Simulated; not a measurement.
# N_C (−1) in a 216-atom cell of C (Fd-3m), part 2 of 2

Aim: the structure, spin and electronic states of N_C in C (Fd-3m) with charge −1. The model is a cell of 216 host atoms with 1 C taken out and 1 N put in.

Plane-wave PAW DFT, PBEsol and HSE06; relaxation and single points of a defect supercell at fixed charge in a uniform background.

So far. Step 3 (Levels and charges at this geometry): Under PBEsol at the first k-point of a 2×2×2 shifted mesh, the highest filled state is spread over 6 of 216 atoms, and the lowest empty one, 1.10 eV above it, is spread over 207 of 216 atoms.

### Step 4. Relaxing the atoms, HSE06

Level of this step: plane-wave PAW DFT, HSE06; relaxation of all atoms of a supercell at fixed charge in a uniform background.

A change of functional changes the forces, most of all where a carrier localises, so the structure is relaxed again under HSE06.

The sampling is now the zone centre alone.

The input, qm1.hrelax/input.yaml:

```yaml
crystal:
  checkpoint: "../qm1.relax.run"
  host: checkpoint
total_charge: -1
basis:
  ecutwfc: 420
  xc_grid: 2
hamiltonian:
  xc: hse06
kpoints:
  mp_grid: { grid: [1, 1, 1] }
scf:
  occupations: { method: fixed }
  max_iter: 100
output:
  forces: true
  charged_corrections:
    epsilon: 5.87
    static_epsilon: 5.87
    defect_position: [0.416667, 0.416667, 0.416667]
relax:
  f_tol: 0.02
  max_steps: 40
  escape_saddle: false
checkpoint:
  read: "../qm1.relax.run"
  write: "../qm1.hrelax.run"
  compress: false
  write_wavefunctions: true
  write_every: 100000
```

Started as:

```
$ dft run input.yaml --threads 10 --pin off --max-ram 65945MiB --backend cuda --events-out ev --progress --plain --runs-dir out
```

Numbers of over 12 decimals in the logs are rounded to 6 here.

Output:

```text
[...]
Warning: checkpoint.read: hamiltonian.xc differs: saved pbesol, current hse06; the SCF iterates under this deck's functional from the saved state
[...]
exact exchange: scf.exx.singularity resolves to wigner_seitz, which cuts the screened interaction at the faces of the exchange supercell's Wigner-Seitz cell, so that each pair interacts once, at the shortest of its separations (the periodic images that this [...]
[...]
davidson cushion auto → on  (no smearing: the cushion is to keep the highest requested band from converging to the state above it; pin scf.eigensolver.cushion to override)
[...]
GPU FFT provider: cuFFT
GPU libraries: cuBLAS 13.8.2, cuFFT 12.4.0, cuSOLVER 12.3.4
Crystal: 216 atoms, lattice volume = 1203.251 Å³
Basis set: ecut = 420 eV, 23583 PW (Γ), exchange–correlation on 144×144×144 points (8 copies of the dense FFT grid, shifted against one another)
[...]
--- Relaxed structure (4 steps of the walk, 4 accepted, 0 SCFs on fresh bases) ---
  F+E_penalty+E_count = -54301.09758685 eV   max|allowed force component| = 6.505e-3 eV/Å
  atoms:
    - { symbol: C, position: [-0.000250, -0.000191, 0.000124] }
    - { symbol: C, position: [0.000323, 0.166458, 0.166773] }
    [... 28 atoms left out ...]
    - { symbol: C, position: [0.252032, 0.416866, 0.251762] }
    [... 54 atoms left out ...]
    - { symbol: C, position: [0.415853, 0.251446, 0.581007] }
    [... 15 atoms left out ...]
    - { symbol: C, position: [0.415853, 0.580692, 0.251761] }
    [... 2 atoms left out ...]
    - { symbol: C, position: [0.339036, 0.330704, 0.331019] }
    - { symbol: C, position: [0.317061, 0.515669, 0.515984] }
    - { symbol: C, position: [0.502014, 0.330709, 0.493987] }
    - { symbol: C, position: [0.502014, 0.493673, 0.331024] }
    - { symbol: N, position: [0.435109, 0.397623, 0.397938] }
    [... 1 atom left out ...]
    - { symbol: C, position: [0.581277, 0.416868, 0.581007] }
    - { symbol: C, position: [0.581277, 0.580692, 0.417183] }
    [... 104 atoms left out ...]
[key lines of the parts left out:]
Free energy (F): -54301.097587 eV
Fermi energy:    16.595756 eV
```

The job ended after 25 s (1 × NVIDIA H100 80GB HBM3 with 10 threads of AMD EPYC 7R13 (Zen 3), shared host; peak memory 2.8 GiB).

The steps of the relaxation:

| step | energy less that of the first step (eV) | largest force component (eV/Å) |
| --- | --- | --- |
| 1 | 0.0000 | 0.2615 |
| 2 | -0.0045 | 0.1059 |
| 3 | -0.0052 | 0.0463 |
| 4 | -0.0053 | 0.0065 |

The atoms that moved most (Å):

| atom | dx | dy | dz | length |
| --- | --- | --- | --- | --- |
| N109 | 0.003 | -0.008 | -0.009 | 0.013 |
| C106 | 0.001 | 0.006 | 0.006 | 0.008 |

The largest force component ends at 0.0065 eV/Å, within the tolerance of 0.02 eV/Å. The energy fell by 0.01 eV.

Neighbours of N109 at the end:

| atom | distance (Å) |
| --- | --- |
| C107 | 1.434 |
| C108 | 1.434 |
| C105 | 1.434 |
| C106 | 2.175 |
| C78 | 2.280 |
| C103 | 2.280 |
| C88 | 2.280 |
| C112 | 2.500 |
| C111 | 2.500 |
| C102 | 2.500 |
| C86 | 2.500 |
| C31 | 2.500 |
| C16 | 2.500 |

### Step 5. Single point

This run also reports how far each state near the gap is spread.

The input, qm1.hyb/input.yaml:

```yaml
crystal:
  checkpoint: "../qm1.hrelax.run"
  host: checkpoint
total_charge: -1
basis:
  ecutwfc: 420
  xc_grid: 2
hamiltonian:
  xc: hse06
kpoints:
  mp_grid: { grid: [1, 1, 1] }
scf:
  occupations: { method: fixed }
  max_iter: 100
output:
  forces: true
  charged_corrections:
    epsilon: 5.87
    static_epsilon: 5.87
    defect_position: [0.416667, 0.416667, 0.416667]
  eigenvalues: true
  eigenstates: { localisation: true }
  populations: true
checkpoint:
  read: "../qm1.hrelax.run"
  write: "../qm1.hyb.run"
  compress: false
  write_wavefunctions: false
  write_every: 100000
```

Output:

```text
[...]
Warning: the atoms were moved onto the symmetric positions of the space group found under crystal.symmetry.tolerance 1.0e-5 (fractional; [...]
Warning: at least one further symmetry operation maps every atom of the structure, as the run holds it, onto an atom to within 1.75e-5 (fractional), and is not used: to satisfy it, and what else the atoms miss by up to 2.00e-5, twice [...]
[...]
GPU FFT provider: cuFFT
GPU libraries: cuBLAS 13.8.2, cuFFT 12.4.0, cuSOLVER 12.3.4
Crystal: 216 atoms, lattice volume = 1203.251 Å³
Basis set: ecut = 420 eV, 23583 PW (Γ), exchange–correlation on 144×144×144 points (8 copies of the dense FFT grid, shifted against one another)
Bands: 649, of which v1, the nominal top of the filled ones, is band 433 counted from 1 (432 counted from 0)
Symmetry: 2 space group operations
[...]
k-points: 1
[...]
atom 107  C      0.00075195    -0.00028712     0.00370506
  atom 108  C      0.00075195     0.00370506    -0.00028712
  atom 109  N     -0.00409559    -0.00444215    -0.00444215
  [... 1 atom left out ...]
  atom 111  C     -0.00072211     0.00057497     0.00070859
  atom 112  C     -0.00072211     0.00070859     0.00057497
  [... 104 atoms left out ...]
  max |Σ_I F_I| component: 2.29e-5 eV/Å
--- Charged-cell corrections in eV (Makov–Payne, q = -1.000 e, ε = 5.870) ---
[...]
E_corr1          = +0.327192  (monopole, q²α_M/2εL)
[...]
--- Band table (eV) ---
[...]
--- Löwdin populations: 216 sites ---
  site symbol       q [e]
     0      C      3.9890
     1      C      3.9895
  [... 28 atoms left out ...]
    30      C      3.9884
  [... 54 atoms left out ...]
    85      C      3.9884
  [... 15 atoms left out ...]
   101      C      3.9884
  [... 2 atoms left out ...]
   104      C      3.8849
   105      C      4.3101
   106      C      3.8849
   107      C      3.8849
   108      N      5.1647
  [... 1 atom left out ...]
   110      C      3.9884
   111      C      3.9884
  [... 104 atoms left out ...]
  spilling = 0.003683 (of n_electrons = 866.000000)
[key lines of the parts left out:]
Free energy (F): -54301.097587 eV
Fermi energy:    16.595749 eV
```

Elapsed: 12 s, on 1 × NVIDIA H100 80GB HBM3 with 10 threads; peak memory 2.7 GiB; 31 s of CPU time.

Under HSE06 at the zone centre alone, the highest filled state is spread over 5 of 216 atoms, and the lowest empty one, 1.74 eV above it, is spread over 200 of 216 atoms.

### Step 6. Single point on the relaxed structure

The energy is taken again at one point at (¼, ¼, ¼), on the same structure.

The sampling is now one point at (¼, ¼, ¼).

The input, qm1.hybq/input.yaml:

```yaml
crystal:
  checkpoint: "../qm1.hrelax.run"
  host: checkpoint
total_charge: -1
basis:
  ecutwfc: 420
  xc_grid: 2
hamiltonian:
  xc: hse06
kpoints:
  mp_grid: { grid: [1, 1, 1], shift: [0.25, 0.25, 0.25] }
scf:
  occupations: { method: fixed }
  max_iter: 100
output:
  forces: true
  charged_corrections:
    epsilon: 5.87
    static_epsilon: 5.87
    defect_position: [0.416667, 0.416667, 0.416667]
  eigenvalues: true
checkpoint:
  read: "../qm1.hrelax.run"
  write: "../qm1.hybq.run"
  compress: false
  write_wavefunctions: false
  write_every: 100000
```

Output:

```text
[...]
Warning: kpoints.mp_grid.shift: disabling space-group detection — at a shift other than 0 and half a step a hybrid functional's run that is held to the crystal's symmetry can end above its lowest state, and by default nothing tells of it, so the full k-mesh [...]
[...]
GPU FFT provider: cuFFT
GPU libraries: cuBLAS 13.8.2, cuFFT 12.4.0, cuSOLVER 12.3.4
Crystal: 216 atoms, lattice volume = 1203.251 Å³
Basis set: ecut = 420 eV, 23583 PW (Γ), exchange–correlation on 144×144×144 points (8 copies of the dense FFT grid, shifted against one another)
Bands: 649, of which v1, the nominal top of the filled ones, is band 433 counted from 1 (432 counted from 0)
Symmetry: 1 space group operations
k-points: 1
[...]
GPU buffer pool allocated for 373248 grid points (all kernels)
[...]
SCF iter   7: F=-54285.689372 eV  HF=-54285.689391 eV  |F-HF|=1.90e-5  |Δ(HF+E_count)|=   4.57e-5  Δρ=2.60e-5  dr2=2.07e-5  ethr=2.79e-8  ⟨swp⟩=4.0  Hψ=1643  notcnv=0
[...]
Fermi energy:    16.781273 eV
[...]
--- Forces (eV/Å), atoms counted from 1 ---
  atom   1  C     -0.00418389    -0.00819053    -0.00816333
  atom   2  C     -0.00750058    -0.00796055    -0.00796531
  [... 28 atoms left out ...]
  atom  31  C      0.00277213    -0.01756688     0.03094500
  [... 54 atoms left out ...]
  atom  86  C      0.03568434     0.02986182     0.01227451
  [... 15 atoms left out ...]
  atom 102  C      0.03554617     0.01245756     0.02966607
  [... 2 atoms left out ...]
  atom 105  C     -0.05224168     0.04089475     0.04086845
  atom 106  C     -0.20144981     0.00984754     0.00997088
  atom 107  C     -0.06262381     0.05908039    -0.02634015
  atom 108  C     -0.06265104    -0.02677081     0.05909444
  atom 109  N      0.33592428    -0.17531129    -0.17520868
  [... 1 atom left out ...]
  atom 111  C     -0.01045276    -0.02740810     0.01505886
  atom 112  C     -0.01028810     0.01522377    -0.02729664
  [... 104 atoms left out ...]
  max |Σ_I F_I| component: 2.10e-4 eV/Å
--- Charged-cell corrections in eV (Makov–Payne, q = -1.000 e, ε = 5.870) ---
[...]
E_corr1          = +0.327192  (monopole, q²α_M/2εL)
[...]
--- Band table (eV) ---
[...]
[key lines of the parts left out:]
Free energy (F): -54302.496680 eV
```

Wall time 21 s (1 × NVIDIA H100 80GB HBM3 with 10 threads); peak memory 5 GiB.

Under HSE06 at one point at (¼, ¼, ¼) the largest force component on this structure is 0.34 eV/Å, so it isn't at rest in these settings. Filled and empty levels lie 2.03 eV apart.

From the caveats of place-levels on the HSE06 run of this state at one point at (¼, ¼, ¼), each cut to its opening words:

- charge −1: how wide its charge is, is not read beside other atoms or cores, and a band state would take no correction

### Step 7. Outcome

- charge: −1
- total moment: none, the run has no spin polarisation
- energy gained in the first finished relaxation of this state as set up: 13.21 eV, from the randomly displaced start
- largest displacement from the ideal sites (HSE06): 0.35 Å, counted against the far atoms
- neighbours of N109 (HSE06): C 1.43, C 1.43, C 1.43, C 2.17, C 2.28, C 2.28, C 2.28 Å
- correction by place-levels, image charge and alignment (HSE06): 0.32 eV
- move of N109 off its site: 0.35 Å
- highest filled state at the first k-point (PBEsol, 2×2×2 shifted mesh): spread over 6 of 216 atoms
- lowest empty state at the first k-point (PBEsol, 2×2×2 shifted mesh): 1.10 eV above it, spread over 207 of 216 atoms
- highest filled state at the first k-point (HSE06, zone centre alone): spread over 5 of 216 atoms
- lowest empty state at the first k-point (HSE06, zone centre alone): 1.74 eV above it, spread over 200 of 216 atoms

What this shows: At charge −1 the cell relaxes by 13.21 eV from its start (a figure that depends in part on that start) in its first finished relaxation; after the last one (HSE06) atoms stand up to 0.35 Å from the ideal sites; at the first k-point (PBEsol, 2×2×2 shifted mesh) the highest filled state is spread over 6 of 216 atoms and the lowest empty one lies 1.10 eV above it. place-levels (HSE06) holds charge −1 at 0 μB, and puts (0/−1) at 4.61 eV above the valence top, with a gap of 5.32 eV. The energy fell by 13.207 eV from the randomly displaced start; against the sites as typed, N109 ends farthest off, by 0.33 Å, once the mean shift is taken out. Under PBEsol at a 2×2×2 shifted mesh the largest force component on this structure is 0.14 eV/Å, so it isn't at rest in these settings. Under HSE06, from the first step to the last the energy fell by 0.005 eV, and the largest move was 0.013 Å (N109). What this leaves open (HSE06 results): no wide search over starts, one cell size, no temperature.

[Logs are printed without paths, hosts, clocks, repeated set-up lines and the standing remarks that a program may print on its own settings, such as how far it seeks lower states.]

[Hosts, paths, dates, database ids (printed as entryN), source tags and the programs' standing remarks are cut or masked in the printed files.]

[A defect's name tells the site on which it was built; relaxed atoms can leave that site.]

[For some hosts the program warned that the k-mesh of the response run may be too coarse for force constants and the static dielectric constant; such warnings are not shown here.]
